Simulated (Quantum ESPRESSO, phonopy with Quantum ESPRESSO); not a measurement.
# Be2C (Fm-3m): phonons against volume, part 6 of 10

Wanted: mode Grüneisen parameters of Be2C and a free-energy fit over volumes.

Measurements to reproduce:
- heat capacity C_P per formula unit 43.3 J/mol/K near room temperature (given in “High-Throughput Prediction of Finite-Temperature Properties using the Quasi-Harmonic Approximation”, 2016, arXiv:1603.06924)

Quantum ESPRESSO 7.5; DFT LDA, scalar-relativistic, plane waves, GBRV ultrasoft pseudopotentials.

So far. Step 4 (Self-consistent run): On a basis chosen for the relaxed cell the pressure is -0.056 GPa, small enough for phonons. Step 5 (Born charges and dielectric tensor): The Born charges sum to zero within 0.030 e; the rest is removed before use. Acoustic frequencies in this log differ from zero by the error of the sum rule, which ph.x does not impose.

The database entry behind the starting cell differs from later determinations by our own check (0.1 to 0.3 % short, probably kX units), so it need not match the best structure at ambient conditions.

## (7) A displaced supercell

One atom (for the harmonic constants) or a pair of atoms (for the cubic ones) is moved by a few hundredths of an ångström; the forces on all atoms give a column of force constants. The threshold is tight because the forces are small.

Input file disp-00001.in:

```
&CONTROL
  calculation = 'scf'
  prefix      = 'x'
  outdir      = './tmp'
  pseudo_dir  = './pseudo'
  tprnfor     = .true.
  disk_io     = 'none'
/
&SYSTEM
  ibrav       = 0
  nat         = 81
  ntyp        = 2
  ecutwfc     = 45.0
  ecutrho     = 270.0
  occupations = 'fixed'
  nbnd        = 164
/
&ELECTRONS
  conv_thr         = 1.0d-11
  mixing_beta      = 0.7
  electron_maxstep = 100
/
ATOMIC_SPECIES
 Be      9.0122  Be.upf
 C      12.0110  C.upf
CELL_PARAMETERS angstrom
     0.000000000    6.404223309    6.404223309
     6.404223309    0.000000000    6.404223309
     6.404223309    6.404223309    0.000000000
ATOMIC_POSITIONS crystal
 Be     0.085541585   0.083333333   0.083333333
 Be     0.416666667   0.083333333   0.083333333
 Be     0.750000000   0.083333333   0.083333333
 Be     0.083333333   0.416666667   0.083333333
 Be     0.416666667   0.416666667   0.083333333
 Be     0.750000000   0.416666667   0.083333333
 Be     0.083333333   0.750000000   0.083333333
 Be     0.416666667   0.750000000   0.083333333
 Be     0.750000000   0.750000000   0.083333333
 Be     0.083333333   0.083333333   0.416666667
 Be     0.416666667   0.083333333   0.416666667
 Be     0.750000000   0.083333333   0.416666667
 Be     0.083333333   0.416666667   0.416666667
 Be     0.416666667   0.416666667   0.416666667
 Be     0.750000000   0.416666667   0.416666667
 Be     0.083333333   0.750000000   0.416666667
 Be     0.416666667   0.750000000   0.416666667
 Be     0.750000000   0.750000000   0.416666667
 Be     0.083333333   0.083333333   0.750000000
 Be     0.416666667   0.083333333   0.750000000
 Be     0.750000000   0.083333333   0.750000000
 Be     0.083333333   0.416666667   0.750000000
 Be     0.416666667   0.416666667   0.750000000
 Be     0.750000000   0.416666667   0.750000000
 Be     0.083333333   0.750000000   0.750000000
 Be     0.416666667   0.750000000   0.750000000
 Be     0.750000000   0.750000000   0.750000000
 Be     0.250000000   0.250000000   0.250000000
 Be     0.583333333   0.250000000   0.250000000
 Be     0.916666667   0.250000000   0.250000000
 Be     0.250000000   0.583333333   0.250000000
 Be     0.583333333   0.583333333   0.250000000
 Be     0.916666667   0.583333333   0.250000000
 Be     0.250000000   0.916666667   0.250000000
 Be     0.583333333   0.916666667   0.250000000
 Be     0.916666667   0.916666667   0.250000000
 Be     0.250000000   0.250000000   0.583333333
 Be     0.583333333   0.250000000   0.583333333
 Be     0.916666667   0.250000000   0.583333333
 Be     0.250000000   0.583333333   0.583333333
 Be     0.583333333   0.583333333   0.583333333
 Be     0.916666667   0.583333333   0.583333333
 Be     0.250000000   0.916666667   0.583333333
 Be     0.583333333   0.916666667   0.583333333
 Be     0.916666667   0.916666667   0.583333333
 Be     0.250000000   0.250000000   0.916666667
 Be     0.583333333   0.250000000   0.916666667
 Be     0.916666667   0.250000000   0.916666667
 Be     0.250000000   0.583333333   0.916666667
 Be     0.583333333   0.583333333   0.916666667
 Be     0.916666667   0.583333333   0.916666667
 Be     0.250000000   0.916666667   0.916666667
 Be     0.583333333   0.916666667   0.916666667
 Be     0.916666667   0.916666667   0.916666667
 C      0.000000000   0.000000000   0.000000000
 C      0.333333333   0.000000000   0.000000000
 C      0.666666667   0.000000000   0.000000000
 C      0.000000000   0.333333333   0.000000000
 C      0.333333333   0.333333333   0.000000000
 C      0.666666667   0.333333333   0.000000000
 C      0.000000000   0.666666667   0.000000000
 C      0.333333333   0.666666667   0.000000000
 C      0.666666667   0.666666667   0.000000000
 C      0.000000000   0.000000000   0.333333333
 C      0.333333333   0.000000000   0.333333333
 C      0.666666667   0.000000000   0.333333333
 C      0.000000000   0.333333333   0.333333333
 C      0.333333333   0.333333333   0.333333333
 C      0.666666667   0.333333333   0.333333333
 C      0.000000000   0.666666667   0.333333333
 C      0.333333333   0.666666667   0.333333333
 C      0.666666667   0.666666667   0.333333333
 C      0.000000000   0.000000000   0.666666667
 C      0.333333333   0.000000000   0.666666667
 C      0.666666667   0.000000000   0.666666667
 C      0.000000000   0.333333333   0.666666667
 C      0.333333333   0.333333333   0.666666667
 C      0.666666667   0.333333333   0.666666667
 C      0.000000000   0.666666667   0.666666667
 C      0.333333333   0.666666667   0.666666667
 C      0.666666667   0.666666667   0.666666667
K_POINTS automatic
 3 3 3 0 0 0
```

On the command line:

```console
$ OMP_NUM_THREADS=1 mpirun -n 4 pw.x -nk 4 -in disp-00001.in > disp-00001.out
```

The program printed:

```text
[banner, memory and clock lines left out]
Program PWSCF v.7.5

     Message from routine setup:
     using ibrav=0 with symmetry is DISCOURAGED, use correct ibrav instead

     G-vector sticks info

     bravais-lattice index     =            0
     lattice parameter (alat)  =      17.1151  a.u.
     unit-cell volume          =    3545.0797 (a.u.)^3
     number of atoms/cell      =           81
     number of atomic types    =            2
     number of electrons       =       324.00
[...]
atom    1 type  1   force =     0.00019816   -0.00762115   -0.00762115
     atom    2 type  1   force =     0.00012557    0.00052499    0.00052499
     atom    3 type  1   force =    -0.00012618    0.00051927    0.00051927
[...]
atom   80 type  2   force =    -0.00005702    0.00000092    0.00000092
     atom   81 type  2   force =     0.00005708    0.00000035    0.00000035

     Total force =     0.012177     Total SCF correction =     0.000001
     Message from routine punch:
     Nothing written, as per user request (disk_io='none')
[key lines of the parts left out:]
!    total energy              =   -1824.74436287 Ry
convergence has been achieved in  16 iterations
```

Run time: 15 min. Hardware: 4 MPI ranks of Arm Neoverse V2, shared host.

## (8) Lattice dynamics at this volume, V/V0 1

This step: DFT LDA, scalar-relativistic, plane waves, GBRV ultrasoft pseudopotentials (phonopy with Quantum ESPRESSO 4.10.0 / 7.5).

Elapsed: 15 min, on 8 threads; 1.7 h of CPU time.

Numbers from this step:

```yaml
point_group: m-3m
highest_frequency: 985.8 cm⁻¹
debye_temperature_from_the_second_moment: 1228 K
lowest_frequency_on_the_path: 0.1 cm⁻¹
zero_point_energy: 0.3570 eV/cell
```

Phonopy, LO-TO term from ph.x's tensors. Phonon branches along the path, in cm⁻¹:

```
    point  branch 1  branch 2  branch 3  branch 4  branch 5  branch 6  branch 7  branch 8  branch 9
        Γ         0         0         0       676       676       723       723       723       966
  halfway       301       301       543       606       650       650       752       752       979
        X       427       427       439       661       661       732       732       828       972
  halfway       424       438       465       648       682       732       735       817       954
        U       431       468       515       610       721       738       739       786       909
jump to K       431       468       515       610       721       738       739       786       909
  halfway       326       373       525       622       641       716       732       744       926
        Γ         0         0         0       676       676       723       723       723       966
  halfway       296       296       450       664       664       707       707       728       942
        L       443       443       634       634       637       690       690       824       827
  halfway       454       470       553       626       666       689       774       810       846
        W       398       479       593       593       658       754       754       842       860
  halfway       406       465       482       660       670       713       766       807       937
        X       427       427       439       661       661       732       732       828       972
```

The phonon branches as a text plot (rows in cm⁻¹):

```
    964 |****************        ***********                  ***
    923 |                **     *           ***              *
    882 |                  *****               **          **
    841 |            **                          ***********   **
    800 |          **  **** **                       ***    ***
    759 |  ********        *  *******          **    ******* ***
    718 |**       *****************************     *  **   *****
    677 |****     *******   **   ************  ******************
    636 |  *******     ***    *******        ***********   **
    595 |     **          * ****               *  ***   ***
    554 |     ****         ***               **      ****  **
    513 |         *      *****  *
    472 |          **  ****                         ***********
    431 |    *     ************* **         *   *****  **     ***
    390 |         *           ***              *         *****
    349 |       **                         * **
    308 |  ** **                *****       *
    267 |                        **
    226 |    *                           ***
    185 |                          **
    144 | ***                        *   **
    103 | *                          *  *
     62 |                               *
     21 |*                            **
         Γ           X  U|K            Γ         L        W     X
```

Harmonic. Thermo, by row:

```
T (K)  F_vib (meV/atom)  S (J/mol-atom/K)  C_V (J/mol-atom/K)
    0               119                 0                   0
   50               119              0.02                0.07
  100             118.9             0.244               0.892
  150             118.7             0.996               3.195
  200             117.8             2.339               6.358
  250             116.2             4.103               9.523
  300             113.5              6.09               12.27
  350             109.8             8.155                14.5
  400             105.1             10.21               16.28
  450             99.25             12.21               17.69
  500             92.42             14.14                18.8
  550             84.61             15.97                19.7
  600             75.88             17.72               20.42
  650             66.26             19.38               21.01
  700             55.81             20.95                21.5
  750             44.56             22.45                21.9
  800             32.55             23.88               22.24
  850             19.82             25.23               22.52
  900              6.41             26.53               22.77
  950             -7.66             27.76               22.98
 1000            -22.35             28.95               23.16
```

The modes has structure finer than the step of the table below, so its rows give means over 25 cm⁻¹, whole bins alone (the curve runs from -10 to 1025 cm⁻¹). Peaks (cm⁻¹: height): Be 419.8: 0.0166, 478.4: 0.0146, 556.5: 0.00977, 654.2: 0.0182, 738.9: 0.0254, 869.1: 0.0065; C 452.4: 0.00346, 654.2: 0.0188, 712.8: 0.0143, 953.8: 0.00332.

Phonopy on the run's constants, 21x21x21 mesh, Gaussian sigma 7.4 cm⁻¹. The modes by wavenumber; means over each step; values in 1/cm⁻¹/cell:

```
wavenumber (cm⁻¹)       Be        C
               25        0        0
               50   3.9e-5   2.3e-5
               75   5.6e-5   3.3e-5
              100   1.6e-4   1.0e-4
              125   1.6e-4   1.1e-4
              150   3.2e-4   2.1e-4
              175   4.2e-4   2.7e-4
              200   5.6e-4   3.6e-4
              225   7.6e-4   4.5e-4
              250  0.00104   6.3e-4
              275  0.00121   6.6e-4
              300  0.00185  0.00101
              325  0.00212  0.00104
              350  0.00308  0.00139
              375  0.00448  0.00175
              400  0.00945  0.00194
              425   0.0150  0.00263
              450   0.0115  0.00306
              475   0.0131  0.00237
              500  0.00719  0.00116
              525  0.00635  0.00106
              550  0.00899  0.00192
              575  0.00763  0.00177
              600  0.00861  0.00276
              625   0.0116  0.00566
              650   0.0158   0.0151
              675   0.0107   0.0108
              700   0.0129   0.0119
              725   0.0202   0.0130
              750   0.0209  0.00892
              775  0.00923  0.00814
              800  0.00534  0.00530
              825  0.00250  0.00154
              850  0.00332  0.00109
              875  0.00587  0.00208
              900  0.00496  0.00228
              925  0.00487  0.00268
              950  0.00493  0.00313
              975  0.00264  0.00147
             1000   1.4e-4   6.3e-5
```

No LO-TO term. The modes at Γ (shares of kinetic energy by element, %):

```
mode  frequency (cm⁻¹)  symmetry  Be %  C %
   1               0.0       T1u    60   40
   2               0.0       T1u    60   40
   3               0.0       T1u    60   40
   4             675.6       T1u    40   60
   5             675.6       T1u    40   60
   6             675.6       T1u    40   60
   7             723.1       T2g   100    0
   8             723.1       T2g   100    0
   9             723.1       T2g   100    0
```

Displacements in mode 6 (675.6 cm⁻¹), the largest set to 1:
```
Be1  0.17  0.08 -0.67
Be2  0.17  0.08 -0.67
C3  -0.25 -0.11  1.00
```

Displacements in mode 7 (723.1 cm⁻¹), the largest set to 1:
```
Be1 -0.09 -1.00 -0.08
Be2  0.09  1.00  0.08
C3   0.00  0.00  0.00
```

No mode is imaginary beyond numerical noise along the path.

The time given is that of the 2 pw.x runs on displaced cells behind this step.

The supercell is 7.4 Å across at its narrowest and was not tested against a larger one: only its own wavevectors are exact, and acoustic branches between them, with the entropy at low temperature, can be off.

## (9) Ground state at this cell, V/V0 1.015

A tight ground state at this cell gives the energy of this member; its pressure is the stress at this cutoff, which can carry an offset from the finite basis.

This step: DFT LDA, scalar-relativistic, plane waves, GBRV ultrasoft pseudopotentials (Quantum ESPRESSO 7.5).

System of this step: Be2C. Symmetry: Fm-3m, No. 225, cubic system. The conventional cell has a = 4.291 Å, b = 4.291 Å, c = 4.291 Å, α = 90.00°, β = 90.00°, γ = 90.00°. Nearest to Be lie 4 C at 1.86 Å. C has 8 Be at 1.86 Å nearest. Farther neighbours are not listed.

Input file scf.in:

```
&CONTROL
  calculation = 'scf'
  prefix      = 'x'
  outdir      = './tmp'
  pseudo_dir  = './pseudo'
  tprnfor     = .true.
  tstress     = .true.
/
&SYSTEM
  ibrav       = 0
  nat         = 3
  ntyp        = 2
  ecutwfc     = 45.0
  ecutrho     = 270.0
  occupations = 'fixed'
  nbnd        = 8
/
&ELECTRONS
  conv_thr         = 1.0d-12
  mixing_beta      = 0.7
  electron_maxstep = 100
/
ATOMIC_SPECIES
 Be      9.0122  Be.upf
 C      12.0110  C.upf
CELL_PARAMETERS angstrom
     0.000000000    2.145361880    2.145361880
     2.145361880    0.000000000    2.145361880
     2.145361880    2.145361880    0.000000000
ATOMIC_POSITIONS crystal
 Be     0.250000000   0.250000000   0.250000000
 Be     0.750000000   0.750000000   0.750000000
 C      0.000000000   0.000000000   0.000000000
K_POINTS automatic
 12 12 12 0 0 0
```

On the command line:

```console
$ OMP_NUM_THREADS=1 mpirun -n 8 pw.x -nk 8 -in scf.in > scf.out
```

The program printed:

```text
[banner, memory and clock lines left out]
Program PWSCF v.7.5

     Message from routine setup:
     using ibrav=0 with symmetry is DISCOURAGED, use correct ibrav instead

     G-vector sticks info

     bravais-lattice index     =            0
     lattice parameter (alat)  =       5.7334  a.u.
     unit-cell volume          =     133.2687 (a.u.)^3
     number of atoms/cell      =            3
     number of atomic types    =            2
     number of electrons       =        12.00
[...]
atom    3 type  2   force =     0.00000000    0.00000000    0.00000000

     Total force =     0.000000     Total SCF correction =     0.000000

     Computing stress (Cartesian axis) and pressure

          total   stress  (Ry/bohr**3)                   (kbar)     P=      -31.94
  -0.00021713   0.00000000  -0.00000000          -31.94        0.00       -0.00
   0.00000000  -0.00021713  -0.00000000            0.00      -31.94       -0.00
  -0.00000000  -0.00000000  -0.00021713           -0.00       -0.00      -31.94

     XML data file, charge density, pseudopotentials, collected wavefunctions
[key lines of the parts left out:]
!    total energy              =     -67.58295704 Ry
convergence has been achieved in  14 iterations
```

It took 2 s on 8 MPI ranks; 15 s of CPU time.

At this level the gap is 1.20 eV on the k-mesh of the self-consistent run, which can miss the band edges.

## (10) Zone-centre response

In a polar crystal the Born charges and ε∞ give the long-range dipole term that a finite supercell misses. They are those of this k-mesh and were not tested on a denser one; where the gap is small they converge slowly, and the LO modes with them.

Input file ph.in:

```
phonons
&INPUTPH
  prefix = 'x'
  outdir = './tmp'
  fildyn = 'x.dyn'
  tr2_ph = 1.0d-18
  epsil  = .true.
/
0.000000000 0.000000000 0.000000000
```

scf.in is that of step 9.

On the command line:

```console
$ OMP_NUM_THREADS=1 mpirun -n 8 ph.x -nk 8 -in ph.in > ph.out
```

The program printed:

```text
[banner, memory and clock lines left out]
Program PHONON v.7.5

     ./tmp/x.save/

     IMPORTANT: XC functional enforced from input :
     Exchange-correlation= PZ
                           (   1   1   0   0   0   0   0)
     Any further DFT definition will be discarded
     Please, verify this is what you really want

     G-vector sticks info

     Reading collected, re-writing distributed wavefunctions in ./tmp/

     Number and degeneracy of irreps per q-point
       N         xq(1)         xq(2)         xq(3)   N irreps
[...]
freq (    1) =       0.755092 [THz] =      25.187151 [cm-1]
     freq (    2) =       0.755092 [THz] =      25.187151 [cm-1]
     freq (    3) =       0.755092 [THz] =      25.187151 [cm-1]
[...]
freq (    8) =      21.313242 [THz] =     710.933236 [cm-1]
     freq (    9) =      21.313242 [THz] =     710.933236 [cm-1]
 **************************************************************************

     Mode symmetry, O_h (m-3m)  point group:

     freq (   1-   3) =         25.2  [cm-1]   --> T_1u G_15  G_4- I
     freq (   4-   6) =        658.2  [cm-1]   --> T_1u G_15  G_4- I
     freq (   7-   9) =        710.9  [cm-1]   --> T_2g G_25' G_5+ R
```

It took 25 s on 8 MPI ranks.

ε∞:

```
6.89 0.00 0.00
0.00 6.89 0.00
0.00 0.00 6.89
```

The Born charges sum to zero within 0.030 e; the rest is removed before use. Acoustic frequencies in this log differ from zero by the error of the sum rule, which ph.x does not impose.

## (11) A displaced supercell

One atom (for the harmonic constants) or a pair of atoms (for the cubic ones) is moved by a few hundredths of an ångström; the forces on all atoms give a column of force constants. The threshold is tight because the forces are small.

System of this step: Be2C. The cell holds 81 atoms: 54 Be and 27 C. Its edges and angles: a = 9.102 Å, b = 9.102 Å, c = 9.102 Å, α = 60.0°, β = 60.0°, γ = 60.0°. It derives from Be2C, repeated 3×3×3.

Edit disp-00001.in of step 7 so:

```diff
@@ -26,7 +26,7 @@
 CELL_PARAMETERS angstrom
-     0.000000000    6.404223309    6.404223309
-     6.404223309    0.000000000    6.404223309
-     6.404223309    6.404223309    0.000000000
+     0.000000000    6.436085641    6.436085641
+     6.436085641    0.000000000    6.436085641
+     6.436085641    6.436085641    0.000000000
 ATOMIC_POSITIONS crystal
- Be     0.085541585   0.083333333   0.083333333
+ Be     0.085530653   0.083333333   0.083333333
  Be     0.416666667   0.083333333   0.083333333
```

On the command line:

```console
$ OMP_NUM_THREADS=1 mpirun -n 4 pw.x -nk 4 -in disp-00001.in > disp-00001.out
```

The program printed:

```text
[banner, memory and clock lines left out]
Program PWSCF v.7.5

     Message from routine setup:
     using ibrav=0 with symmetry is DISCOURAGED, use correct ibrav instead

     G-vector sticks info

     bravais-lattice index     =            0
     lattice parameter (alat)  =      17.2003  a.u.
     unit-cell volume          =    3598.2558 (a.u.)^3
     number of atoms/cell      =           81
     number of atomic types    =            2
     number of electrons       =       324.00
[...]
atom    1 type  1   force =     0.00018691   -0.00735197   -0.00735197
     atom    2 type  1   force =     0.00012645    0.00051868    0.00051868
     atom    3 type  1   force =    -0.00012705    0.00051293    0.00051293
[...]
atom   80 type  2   force =    -0.00005652    0.00000102    0.00000102
     atom   81 type  2   force =     0.00005663    0.00000047    0.00000047

     Total force =     0.011765     Total SCF correction =     0.000003
     Message from routine punch:
     Nothing written, as per user request (disk_io='none')
[key lines of the parts left out:]
!    total energy              =   -1824.73936930 Ry
convergence has been achieved in  16 iterations
```

Elapsed: 15 min, on 4 MPI ranks; 60 min of CPU time.

(Continued in part 7 of 10.)

[Logs are printed without paths, hosts, clocks, repeated set-up lines and the standing remarks that a program may print on its own settings, such as how far it seeks lower states.]

[Hosts, paths, dates, database ids (printed as entryN), source tags and the programs' standing remarks are cut or masked in the printed files.]

[A step with changed settings may run another functional than the one named; its input shows which.]

[Of the runs on displaced cells, only some may be shown.]
